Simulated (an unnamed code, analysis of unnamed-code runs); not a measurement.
**CaC2 (C2/m): vanadium_Ca, q = −1**

How does the lattice of CaC2 (C2/m) respond to vanadium_Ca at charge −1, and which states lie at the filling edge? The model is a cell of 48 host atoms with 1 Ca taken out and 1 V put in.

Calculated with the unnamed code; plane-wave PAW DFT, PBEsol; relaxation and single points of a defect supercell at fixed charge in a uniform background.

## (1) The starting structure

The cell holds 48 atoms: 15 Ca, 1 V and 32 C. Cell: a = 12.181 Å, b = 9.385 Å, c = 12.181 Å, α = 99.2°, β = 143.9°, γ = 95.2°. It derives from CaC2 (space group C2/m). Nearest the centre at fractional (0.627, 0.526, 0.400): V6 at 0.00 Å, C45 at 2.54 Å, C23 at 2.58 Å, C19 at 2.58 Å, C48 at 2.68 Å, C44 at 2.68 Å, C27 at 2.71 Å, C22 at 2.73 Å. The cell carries charge −1.

Known beforehand: the electronic dielectric constant, principal values (3.70, 4.21, 4.34), and the static one, principal values (8.41, 9.15, 10.14), from a response run on this crystal (DFPT, PBEsol) at that run's own cell.

The cell's shortest repeat is 7.6 Å.

## (2) Geometry, PBEsol

Random displacements of about 0.08 Å break the site symmetry at the start, so that the relaxation can reach a distorted minimum if there is one. Forces are taken at the zone centre alone. The cell holds 1 electron more than the neutral one, with a uniform background that keeps it neutral on the whole.

qm1.relax_smeared/input.yaml

```yaml
crystal:
  lattice:
    - [-9.20572089, 3.77765578, 7.02506579]
    - [4.93589596, -3.77765578, 7.03119033]
    - [9.20572089, 3.77765578, -7.02506579]
  atoms:
    - { symbol: Ca, position: [0.12669103, 0.0263348, 0.39964377] }
    - { symbol: Ca, position: [0.12669103, 0.5263348, 0.89964377] }
    - { symbol: Ca, position: [0.37669103, 0.2763348, 0.89964377] }
    - { symbol: Ca, position: [0.37669103, 0.7763348, 0.39964377] }
    - { symbol: Ca, position: [0.62669103, 0.0263348, 0.89964377] }
    - { symbol: V, position: [0.62669103, 0.5263348, 0.39964377] }
    - { symbol: Ca, position: [0.87669103, 0.2763348, 0.39964377] }
    - { symbol: Ca, position: [0.87669103, 0.7763348, 0.89964377] }
    - { symbol: Ca, position: [0.12330897, 0.2236652, 0.10035623] }
    - { symbol: Ca, position: [0.12330897, 0.7236652, 0.60035623] }
    - { symbol: Ca, position: [0.37330897, 0.4736652, 0.60035623] }
    - { symbol: Ca, position: [0.37330897, 0.9736652, 0.10035623] }
    - { symbol: Ca, position: [0.62330897, 0.2236652, 0.60035623] }
    - { symbol: Ca, position: [0.62330897, 0.7236652, 0.10035623] }
    - { symbol: Ca, position: [0.87330897, 0.4736652, 0.10035623] }
    - { symbol: Ca, position: [0.87330897, 0.9736652, 0.60035623] }
    - { symbol: C, position: [0.03269189, 0.0728194, 0.54012751] }
    - { symbol: C, position: [0.03269189, 0.5728194, 0.04012751] }
    - { symbol: C, position: [0.28269189, 0.3228194, 0.04012751] }
    - { symbol: C, position: [0.28269189, 0.8228194, 0.54012751] }
    - { symbol: C, position: [0.53269189, 0.0728194, 0.04012751] }
    - { symbol: C, position: [0.53269189, 0.5728194, 0.54012751] }
    - { symbol: C, position: [0.78269189, 0.3228194, 0.54012751] }
    - { symbol: C, position: [0.78269189, 0.8228194, 0.04012751] }
    - { symbol: C, position: [0.21730811, 0.1771806, 0.95987249] }
    - { symbol: C, position: [0.21730811, 0.6771806, 0.45987249] }
    - { symbol: C, position: [0.46730811, 0.4271806, 0.45987249] }
    - { symbol: C, position: [0.46730811, 0.9271806, 0.95987249] }
    - { symbol: C, position: [0.71730811, 0.1771806, 0.45987249] }
    - { symbol: C, position: [0.71730811, 0.6771806, 0.95987249] }
    - { symbol: C, position: [0.96730811, 0.4271806, 0.95987249] }
    - { symbol: C, position: [0.96730811, 0.9271806, 0.45987249] }
    - { symbol: C, position: [0.02949136, 0.25492887, 0.22543751] }
    - { symbol: C, position: [0.02949136, 0.75492887, 0.72543751] }
    - { symbol: C, position: [0.27949136, 0.00492887, 0.22543751] }
    - { symbol: C, position: [0.27949136, 0.50492887, 0.72543751] }
    - { symbol: C, position: [0.52949136, 0.25492887, 0.72543751] }
    - { symbol: C, position: [0.52949136, 0.75492887, 0.22543751] }
    - { symbol: C, position: [0.77949136, 0.00492887, 0.72543751] }
    - { symbol: C, position: [0.77949136, 0.50492887, 0.22543751] }
    - { symbol: C, position: [0.22050864, 0.49507113, 0.77456249] }
    - { symbol: C, position: [0.22050864, 0.99507113, 0.27456249] }
    - { symbol: C, position: [0.47050864, 0.24507113, 0.77456249] }
    - { symbol: C, position: [0.47050864, 0.74507113, 0.27456249] }
    - { symbol: C, position: [0.72050864, 0.49507113, 0.27456249] }
    - { symbol: C, position: [0.72050864, 0.99507113, 0.77456249] }
    - { symbol: C, position: [0.97050864, 0.24507113, 0.27456249] }
    - { symbol: C, position: [0.97050864, 0.74507113, 0.77456249] }
  host:
    repeats: [1, 1, 1]
    atoms:
      - { symbol: Ca, position: [0.12669103, 0.0263348, 0.39964377] }
      - { symbol: Ca, position: [0.12669103, 0.5263348, 0.89964377] }
      # ... 46 more atoms of the perfect host
total_charge: -1
basis:
  ecutwfc: 280
  xc_grid: 2
hamiltonian:
  xc: pbesol
kpoints:
  mp_grid: { grid: [1, 1, 1] }
scf:
  occupations: { method: fermi_dirac, width: 0.01 }
  max_iter: 80
output:
  forces: true
  charged_corrections:
    epsilon: [[4.32, 0.0, -0.05], [0.0, 3.7, 0.0], [-0.05, 0.0, 4.23]]
    static_epsilon: [[8.89, 0.0, 0.78], [0.0, 9.15, 0.0], [0.78, 0.0, 9.66]]
    defect_position: [0.626691, 0.526335, 0.399644]
relax:
  f_tol: 0.01
  max_steps: 80
  random_displacement: { amplitude: 0.08, seed: 7 }
checkpoint:
  write: "../qm1.relax_smeared.run"
  compress: false
  write_wavefunctions: true
  write_every: 100000
```

Launch:

```sh
$ dft run input.yaml --threads 4 --pin off --max-ram 7536MiB --backend cpu --events-out ev --progress --plain --runs-dir out
```

Numbers of over 12 decimals in the logs are rounded to 6 here.

What it wrote:

```text
[... repeated set-up lines and file paths are left out, and long positions are rounded to six places ...]
Warning: basis.ecutwfc = 280 eV is below the records' recommended 420 eV, and the density's cutoff is lower with it unless basis.ecutrho_ratio is high enough to keep the records' density cutoff: compare with a run at a higher cutoff
Engine: dft, x86_64-unknown-linux-gnu
Pseudopotentials: kind: paw
Pseudopotential: Ca, paw, valence charge 10, recommended cutoff 420 eV (normal), Ca.paw
Pseudopotential: V, paw, valence charge 13, recommended cutoff 420 eV (normal), V.paw
Pseudopotential: C, paw, valence charge 4, recommended cutoff 420 eV (normal), C.paw
Functional definition: PBEsol
  exchange = pbesol_x
  correlation = pbesol_c
Crystal: 48 atoms, lattice volume = 751.014 Å³
Basis set: ecut = 280 eV, 8015 PW (Γ), exchange–correlation on 144×108×144 points (8 copies of the dense FFT grid, shifted against one another)
Bands: 194, of which v1, the nominal top of the filled ones, is band 146 counted from 1 (145 counted from 0)
Symmetry: 1 space group operations
k-points: 1
Non-local potential: Ca, projectors of the file, l = 0: 3, l = 1: 2, l = 2: 2
Non-local potential: V, projectors of the file, l = 0: 3, l = 1: 2, l = 2: 3, l = 3: 1
Non-local potential: C, projectors of the file, l = 0: 2, l = 1: 2, l = 2: 1
PAW form: soft (Blöchl's): semilocal exchange-correlation on the pseudo side does not see the compensation charge
PAW frozen core: Ca, regenerated for the run's functional, and the local potential with it (the file was generated under x = pbe(κ = 0.804, μ = 0.219515), c = pbe(β = 0.066725))
PAW frozen core: V, regenerated for the run's functional, and the local potential with it (the file was generated under x = pbe(κ = 0.804, μ = 0.219515), c = pbe(β = 0.066725))
PAW frozen core: C, regenerated for the run's functional, and the local potential with it (the file was generated under x = pbe(κ = 0.804, μ = 0.219515), c = pbe(β = 0.066725))
PAW one-centre angular grid: Ca, 110 points (default); XC on 64 Gauss nodes
PAW one-centre angular grid: V, 590 points (default); XC on 64 Gauss nodes
PAW one-centre angular grid: C, 110 points (default); XC on 64 Gauss nodes
Initial density: superposition of atomic densities (neutral atoms scaled as one to the charged cell's electrons: chi_scale 0, normalization atom), corrected by the library's trained network
Initial wavefunctions: pseudopotential atomic-orbital guess
Functional: x = pbesol(κ = 0.804, μ = 0.123457), c = pbesol(β = 0.046)
SCF iter   1: F=—  HF=-37659.290353 eV  |F-HF|=—  |Δ(HF+E_count)|=         —  Δρ=2.17e-2  dr2=2.17e0  ethr=1.77e-3  ⟨swp⟩=6.0  Hψ=781  notcnv=0  defer=20
preconditioner: auto → Resta (q_TF=auto, 2.331 Å⁻¹)  ε∞=3.3  [insulator: Δε(μ)=0.177 eV  Ē_g=14.153 eV  σ=0.010 eV  W_gap=1.00  n_scr=168 (ndim 8)  ℏωp=21.6 eV  f_vac=0.000  D(μ)=0.06/eV (n_scr^D=0)  ε∞_Penn≈3.3]
SCF iter   2: F=—  HF=-37658.924961 eV  |F-HF|=—  |Δ(HF+E_count)|=   3.65e-1  Δρ=2.59e-2  dr2=2.92e0  ethr=7.43e-4  ⟨swp⟩=2.0  Hψ=377  notcnv=0  defer=41
SCF iter   3: F=—  HF=-37658.813891 eV  |F-HF|=—  |Δ(HF+E_count)|=   1.11e-1  Δρ=1.45e-2  dr2=7.13e-1  ethr=7.43e-4  ⟨swp⟩=2.0  Hψ=306  notcnv=0  defer=41
SCF iter   4: F=—  HF=-37658.723003 eV  |F-HF|=—  |Δ(HF+E_count)|=   9.09e-2  Δρ=1.21e-2  dr2=5.09e-1  ethr=2.44e-4  ⟨swp⟩=2.0  Hψ=162  notcnv=0  defer=41
SCF iter   5: F=—  HF=-37658.676282 eV  |F-HF|=—  |Δ(HF+E_count)|=   4.67e-2  Δρ=9.63e-3  dr2=2.97e-1  ethr=1.74e-4  ⟨swp⟩=2.0  Hψ=158  notcnv=0  defer=41
SCF iter   6: F=—  HF=-37658.690256 eV  |F-HF|=—  |Δ(HF+E_count)|=   1.40e-2  Δρ=1.78e-2  dr2=1.14e0  ethr=1.02e-4  ⟨swp⟩=2.0  Hψ=229  notcnv=0  defer=41  recentre
SCF iter   7: F=—  HF=-37658.671889 eV  |F-HF|=—  |Δ(HF+E_count)|=   1.84e-2  Δρ=9.02e-3  dr2=2.45e-1  ethr=1.02e-4  ⟨swp⟩=2.0  Hψ=306  notcnv=0  defer=41
SCF iter   8: F=—  HF=-37658.671367 eV  |F-HF|=—  |Δ(HF+E_count)|=   5.22e-4  Δρ=8.43e-3  dr2=2.69e-1  ethr=8.39e-5  ⟨swp⟩=1.0  Hψ=153  notcnv=0  defer=41
SCF iter   9: F=—  HF=-37658.661571 eV  |F-HF|=—  |Δ(HF+E_count)|=   9.80e-3  Δρ=4.97e-3  dr2=9.86e-2  ethr=8.39e-5  ⟨swp⟩=1.0  Hψ=153  notcnv=0  defer=41
SCF iter  10: F=—  HF=-37658.665900 eV  |F-HF|=—  |Δ(HF+E_count)|=   4.33e-3  Δρ=6.98e-3  dr2=1.81e-1  ethr=3.38e-5  ⟨swp⟩=1.0  Hψ=153  notcnv=0  defer=41
SCF iter  11: F=—  HF=-37658.658588 eV  |F-HF|=—  |Δ(HF+E_count)|=   7.31e-3  Δρ=5.48e-4  dr2=1.28e-3  ethr=3.38e-5  ⟨swp⟩=1.0  Hψ=153  notcnv=0  defer=41
SCF iter  12: F=—  HF=-37658.659849 eV  |F-HF|=—  |Δ(HF+E_count)|=   1.26e-3  Δρ=6.32e-4  dr2=1.88e-3  ethr=4.40e-7  ⟨swp⟩=1.0  Hψ=194  notcnv=0  defer=41
SCF iter  13: F=—  HF=-37658.659875 eV  |F-HF|=—  |Δ(HF+E_count)|=   2.62e-5  Δρ=8.17e-4  dr2=2.38e-3  ethr=4.40e-7  ⟨swp⟩=2.0  Hψ=156  notcnv=0  defer=41
SCF iter  14: F=—  HF=-37658.659818 eV  |F-HF|=—  |Δ(HF+E_count)|=   5.73e-5  Δρ=1.85e-4  dr2=1.17e-4  ethr=4.40e-7  ⟨swp⟩=1.0  Hψ=153  notcnv=0  defer=41
SCF iter  15: F=—  HF=-37658.659815 eV  |F-HF|=—  |Δ(HF+E_count)|=   3.04e-6  Δρ=1.04e-4  dr2=3.88e-5  ethr=4.00e-8  ⟨swp⟩=1.0  Hψ=153  notcnv=0  defer=41
SCF iter  16: F=—  HF=-37658.659814 eV  |F-HF|=—  |Δ(HF+E_count)|=   1.28e-6  Δρ=3.29e-5  dr2=3.42e-6  ethr=1.33e-8  ⟨swp⟩=1.0  Hψ=153  notcnv=0  defer=41
SCF iter  17: F=-37658.659813 eV  HF=-37658.659813 eV  |F-HF|=2.76e-8  |Δ(HF+E_count)|=   2.07e-7  Δρ=6.99e-6  dr2=2.04e-7  ethr=8.56e-10  ⟨swp⟩=3.0  Hψ=395  notcnv=0
SCF 1 converged in 17 iterations: F = -37658.659813 eV  dr2 = 2.04e-7
  greatest PAW one-centre occupation: 1.006 electrons in one spin orbital (limit 2), on the V atom at site 5 (counted from 0), in its partial waves of l = 1
relax step   1: F+E_penalty+E_count = -37658.65981330 eV  Δ(F+E_penalty+E_count) = +0.000e0 eV  max|allowed force component| = 7.453e0 eV/Å  Δτ_max = 0.0000 Å  (17 SCF iters, dr2 threshold 2.50e-6 eV, accepted)
[... the SCF cycles and remarks between the steps are left out from here to the last step ...]
relax step   2: F+E_penalty+E_count = -37662.24890590 eV  Δ(F+E_penalty+E_count) = -3.589e0 eV  max|allowed force component| = 1.192e0 eV/Å  Δτ_max = 0.1950 Å  (11 SCF iters, dr2 threshold 1.00e-4 eV, accepted)
relax step   3: F+E_penalty+E_count = -37663.12784461 eV  Δ(F+E_penalty+E_count) = -8.789e-1 eV  max|allowed force component| = 1.107e0 eV/Å  Δτ_max = 0.1950 Å  (10 SCF iters, dr2 threshold 8.89e-5 eV, accepted)
relax step   4: F+E_penalty+E_count = -37663.51890576 eV  Δ(F+E_penalty+E_count) = -3.911e-1 eV  max|allowed force component| = 9.045e-1 eV/Å  Δτ_max = 0.1996 Å  (10 SCF iters, dr2 threshold 7.65e-5 eV, accepted)
relax step   5: F+E_penalty+E_count = -37663.63478434 eV  Δ(F+E_penalty+E_count) = -1.159e-1 eV  max|allowed force component| = 5.515e-1 eV/Å  Δτ_max = 0.1060 Å  (10 SCF iters, dr2 threshold 1.00e-4 eV, accepted)
relax step   6: F+E_penalty+E_count = -37663.70338895 eV  Δ(F+E_penalty+E_count) = -6.860e-2 eV  max|allowed force component| = 6.839e-1 eV/Å  Δτ_max = 0.2000 Å  (8 SCF iters, dr2 threshold 1.00e-4 eV, accepted)
relax step   7: F+E_penalty+E_count = -37663.73189274 eV  Δ(F+E_penalty+E_count) = -2.850e-2 eV  max|allowed force component| = 1.255e-1 eV/Å  Δτ_max = 0.0641 Å  (8 SCF iters, dr2 threshold 1.00e-4 eV, accepted)
relax step   8: F+E_penalty+E_count = -37663.70854380 eV  Δ(F+E_penalty+E_count) = +2.335e-2 eV  max|allowed force component| = 1.551e-1 eV/Å  Δτ_max = 0.1412 Å  (11 SCF iters, dr2 threshold 9.85e-7 eV, rejected (line search))
relax step   9: F+E_penalty+E_count = -37663.73596885 eV  Δ(F+E_penalty+E_count) = -4.076e-3 eV  max|allowed force component| = 1.756e-1 eV/Å  Δτ_max = 0.0706 Å  (11 SCF iters, accepted)
relax step  10: F+E_penalty+E_count = -37663.73857663 eV  Δ(F+E_penalty+E_count) = -2.608e-3 eV  max|allowed force component| = 6.740e-2 eV/Å  Δτ_max = 0.0255 Å  (8 SCF iters, dr2 threshold 1.93e-6 eV, accepted)
relax step  11: F+E_penalty+E_count = -37663.73946236 eV  Δ(F+E_penalty+E_count) = -8.857e-4 eV  max|allowed force component| = 1.636e-2 eV/Å  Δτ_max = 0.0121 Å  (9 SCF iters, dr2 threshold 6.70e-7 eV, accepted)
relax step  12: F+E_penalty+E_count = -37663.73910674 eV  Δ(F+E_penalty+E_count) = +3.556e-4 eV  max|allowed force component| = 5.335e-2 eV/Å  Δτ_max = 0.0411 Å  (10 SCF iters, rejected (line search))
relax step  13: F+E_penalty+E_count = -37663.73980254 eV  Δ(F+E_penalty+E_count) = -3.402e-4 eV  max|allowed force component| = 2.212e-2 eV/Å  Δτ_max = 0.0196 Å  (9 SCF iters, accepted)
relax step  14: F+E_penalty+E_count = -37663.73990662 eV  Δ(F+E_penalty+E_count) = -1.041e-4 eV  max|allowed force component| = 1.099e-2 eV/Å  Δτ_max = 0.0095 Å  (9 SCF iters, accepted)
SCF iter   1: F=—  HF=-37663.739327 eV  |F-HF|=—  |Δ(HF+E_count)|=         —  Δρ=1.13e-3  dr2=6.99e-3  ethr=2.25e-5  ⟨swp⟩=5.0  Hψ=327  notcnv=0  defer=42
SCF iter   2: F=—  HF=-37663.740412 eV  |F-HF|=—  |Δ(HF+E_count)|=   1.09e-3  Δρ=2.23e-3  dr2=1.83e-2  ethr=2.39e-6  ⟨swp⟩=2.0  Hψ=243  notcnv=0  defer=42  recentre
SCF iter   3: F=—  HF=-37663.739021 eV  |F-HF|=—  |Δ(HF+E_count)|=   1.39e-3  Δρ=2.20e-4  dr2=2.19e-4  ethr=2.39e-6  ⟨swp⟩=2.0  Hψ=298  notcnv=0  defer=42
SCF iter   4: F=—  HF=-37663.738963 eV  |F-HF|=—  |Δ(HF+E_count)|=   5.81e-5  Δρ=9.79e-5  dr2=6.64e-5  ethr=7.50e-8  ⟨swp⟩=2.0  Hψ=299  notcnv=0  defer=42
SCF iter   5: F=—  HF=-37663.739947 eV  |F-HF|=—  |Δ(HF+E_count)|=   9.84e-4  Δρ=1.57e-4  dr2=9.04e-5  ethr=2.27e-8  ⟨swp⟩=2.0  Hψ=212  notcnv=0  defer=42
SCF iter   6: F=—  HF=-37663.739942 eV  |F-HF|=—  |Δ(HF+E_count)|=   4.87e-6  Δρ=5.59e-5  dr2=1.62e-5  ethr=2.27e-8  ⟨swp⟩=2.0  Hψ=154  notcnv=0  defer=42
SCF iter   7: F=—  HF=-37663.739941 eV  |F-HF|=—  |Δ(HF+E_count)|=   7.49e-7  Δρ=2.72e-5  dr2=3.86e-6  ethr=5.56e-9  ⟨swp⟩=2.0  Hψ=155  notcnv=0  defer=42
SCF iter   8: F=-37663.739941 eV  HF=-37663.739941 eV  |F-HF|=4.33e-8  |Δ(HF+E_count)|=   1.91e-7  Δρ=3.81e-6  dr2=6.58e-8  ethr=3.42e-11  ⟨swp⟩=3.0  Hψ=564  notcnv=0
SCF 15 converged in 8 iterations: F = -37663.739941 eV  dr2 = 6.58e-8
relax step  15: F+E_penalty+E_count = -37663.73994073 eV  Δ(F+E_penalty+E_count) = -3.411e-5 eV  max|allowed force component| = 4.687e-3 eV/Å  Δτ_max = 0.0044 Å  (8 SCF iters, accepted)
NSCF: frozen V_eff on 1 k-points
the band table was solved once a step of the walk had ended and its energy, with any forces and stress, was formed, with the checks that follow a solve (876 applications of the Hamiltonian). They found nothing against the state; [...]
SCF converged after 8 iterations
Free energy (F): -37663.739941 eV
Harris-Foulkes:  -37663.739941 eV  (|F-HF|=4.33e-8)
Internal energy: -37663.717809 eV  (E = F + TS)
E sigma→0 (E₀):  -37663.728875 eV
Entropy (-TS):   -0.022131 eV (-0.461 meV/atom)
Fermi energy:    6.527230 eV
--- Per-component energies (eV) ---
  E_band       = -2512.617138
  E_kinetic    = 7285.512257
  E_local      = -16367.207234  (includes V_loc(G=0)·N_el)
  E_nonlocal   = 1781.520988
  E_hartree    = 5370.826352
  E_xc         = -3677.786785
  E_vxc        = -4595.759728  (∫ρ·V_xc dr)
  E_paw        = -16664.356639  (= ΣΔE_a)
  E_vpaw       = -1358.344212  (= ΣTr[D̂ρ^β])
  E_aug_tail   = 0.002488  (compensation charges beyond the density's cutoff)
  E_ewald      = -15394.836047
  E_core_change = 2.606810  (= ΣΔE_core)
  E_smearing   = -0.022131  (= −TS)
  E_closure    = -0.000000  (closes the sum)
  E_deformation_potential = -14.360832  (in the stress; not in F)
  Σ components = -37663.739941   (vs F -37663.739941, Δ=0.00e0)
--- Forces (eV/Å), atoms counted from 1 ---
  atom   1  Ca    -0.00057107     0.00002194    -0.00065707
  atom   2  Ca     0.00018960    -0.00011521    -0.00002161
  [... 3 atoms left out ...]
  atom   6  V      0.00058478    -0.00030416    -0.00468312
  [... 12 atoms left out ...]
  atom  19  C     -0.00216974     0.00116518     0.00048088
  [... 2 atoms left out ...]
  atom  22  C     -0.00035623     0.00007662     0.00123581
  atom  23  C     -0.00253205    -0.00093971     0.00030300
  [... 3 atoms left out ...]
  atom  27  C     -0.00141741     0.00002459     0.00017451
  [... 6 atoms left out ...]
  atom  34  C      0.00100230    -0.00059775    -0.00258869
  [... 3 atoms left out ...]
  atom  38  C      0.00060701     0.00073090    -0.00250674
  [... 5 atoms left out ...]
  atom  44  C     -0.00128098     0.00226627     0.00327940
  atom  45  C      0.00187390    -0.00074721    -0.00094578
  [... 2 atoms left out ...]
  atom  48  C     -0.00147837    -0.00201598     0.00357427
  max |Σ_I F_I| component: 1.65e-4 eV/Å
--- Charged-cell corrections in eV (Makov–Payne, q = -1.000 e, ε = [[8.890, 0.000, 0.780], [0.000, 9.150, 0.000], [0.780, 0.000, 9.660]]) ---
  F (periodic)     = -37663.739941  (uncorrected; the corrections below are reported, never added to it)
  E_corr1          = +0.227940  (monopole, q²α_M/2ε̄L, of the cell on which ε is isotropic)
  F Makov-Payne    = -37663.512001  (F + E_corr1; no measured alignment; for a localised charge, not one spread in a band: unchecked)
  no potential alignment in this run, which stands beside a crystal: run the host's input off dft write-host-input, and read the two finished runs by dft place-levels (neither reads a slab, a wire or a sheet, whose cell leaves a vacuum)
--- Band table (eV) ---
  k-point 0: bands = ["-57.6436", "-34.2933", "-33.8254", "-33.7463", [... 186 left out ...] "11.2829", "11.2846", "11.3518", "11.3857"]
--- Relaxed structure (15 steps of the walk, 13 accepted, 0 SCFs on fresh bases) ---
  F+E_penalty+E_count = -37663.73994073 eV   max|allowed force component| = 4.687e-3 eV/Å
  atoms:
    - { symbol: Ca, position: [0.126042, 0.024240, 0.395021] }
    - { symbol: Ca, position: [0.105161, 0.490666, 0.882320] }
    [... 3 atoms left out ...]
    - { symbol: V, position: [0.650173, 0.541876, 0.388538] }
    [... 12 atoms left out ...]
    - { symbol: C, position: [0.381120, 0.359075, 0.131009] }
    [... 2 atoms left out ...]
    - { symbol: C, position: [0.524845, 0.563313, 0.535267] }
    - { symbol: C, position: [0.724876, 0.359058, 0.474765] }
    [... 3 atoms left out ...]
    - { symbol: C, position: [0.459509, 0.417077, 0.454367] }
    [... 6 atoms left out ...]
    - { symbol: C, position: [-0.005849, 0.762282, 0.697034] }
    [... 3 atoms left out ...]
    - { symbol: C, position: [0.562103, 0.762295, 0.264985] }
    [... 5 atoms left out ...]
    - { symbol: C, position: [0.456480, 0.702590, 0.257547] }
    - { symbol: C, position: [0.724634, 0.523616, 0.295846] }
    [... 2 atoms left out ...]
    - { symbol: C, position: [0.941835, 0.702605, 0.742919] }
```

Wall time 18 s (4 threads of Intel Xeon 6975P-C (Granite Rapids), shared host); peak memory 0.75 GiB; 62 s of CPU time.

[end of part 1 of 2]

[Logs are printed without paths, hosts, clocks, repeated set-up lines and the standing remarks that a program may print on its own settings, such as how far it seeks lower states.]

[Hosts, paths, dates, database ids (printed as entryN), source tags and the programs' standing remarks are cut or masked in the printed files.]

[A defect's name tells the site on which it was built; relaxed atoms can leave that site.]

[For some hosts the program warned that the k-mesh of the response run may be too coarse for force constants and the static dielectric constant; such warnings are not shown here.]
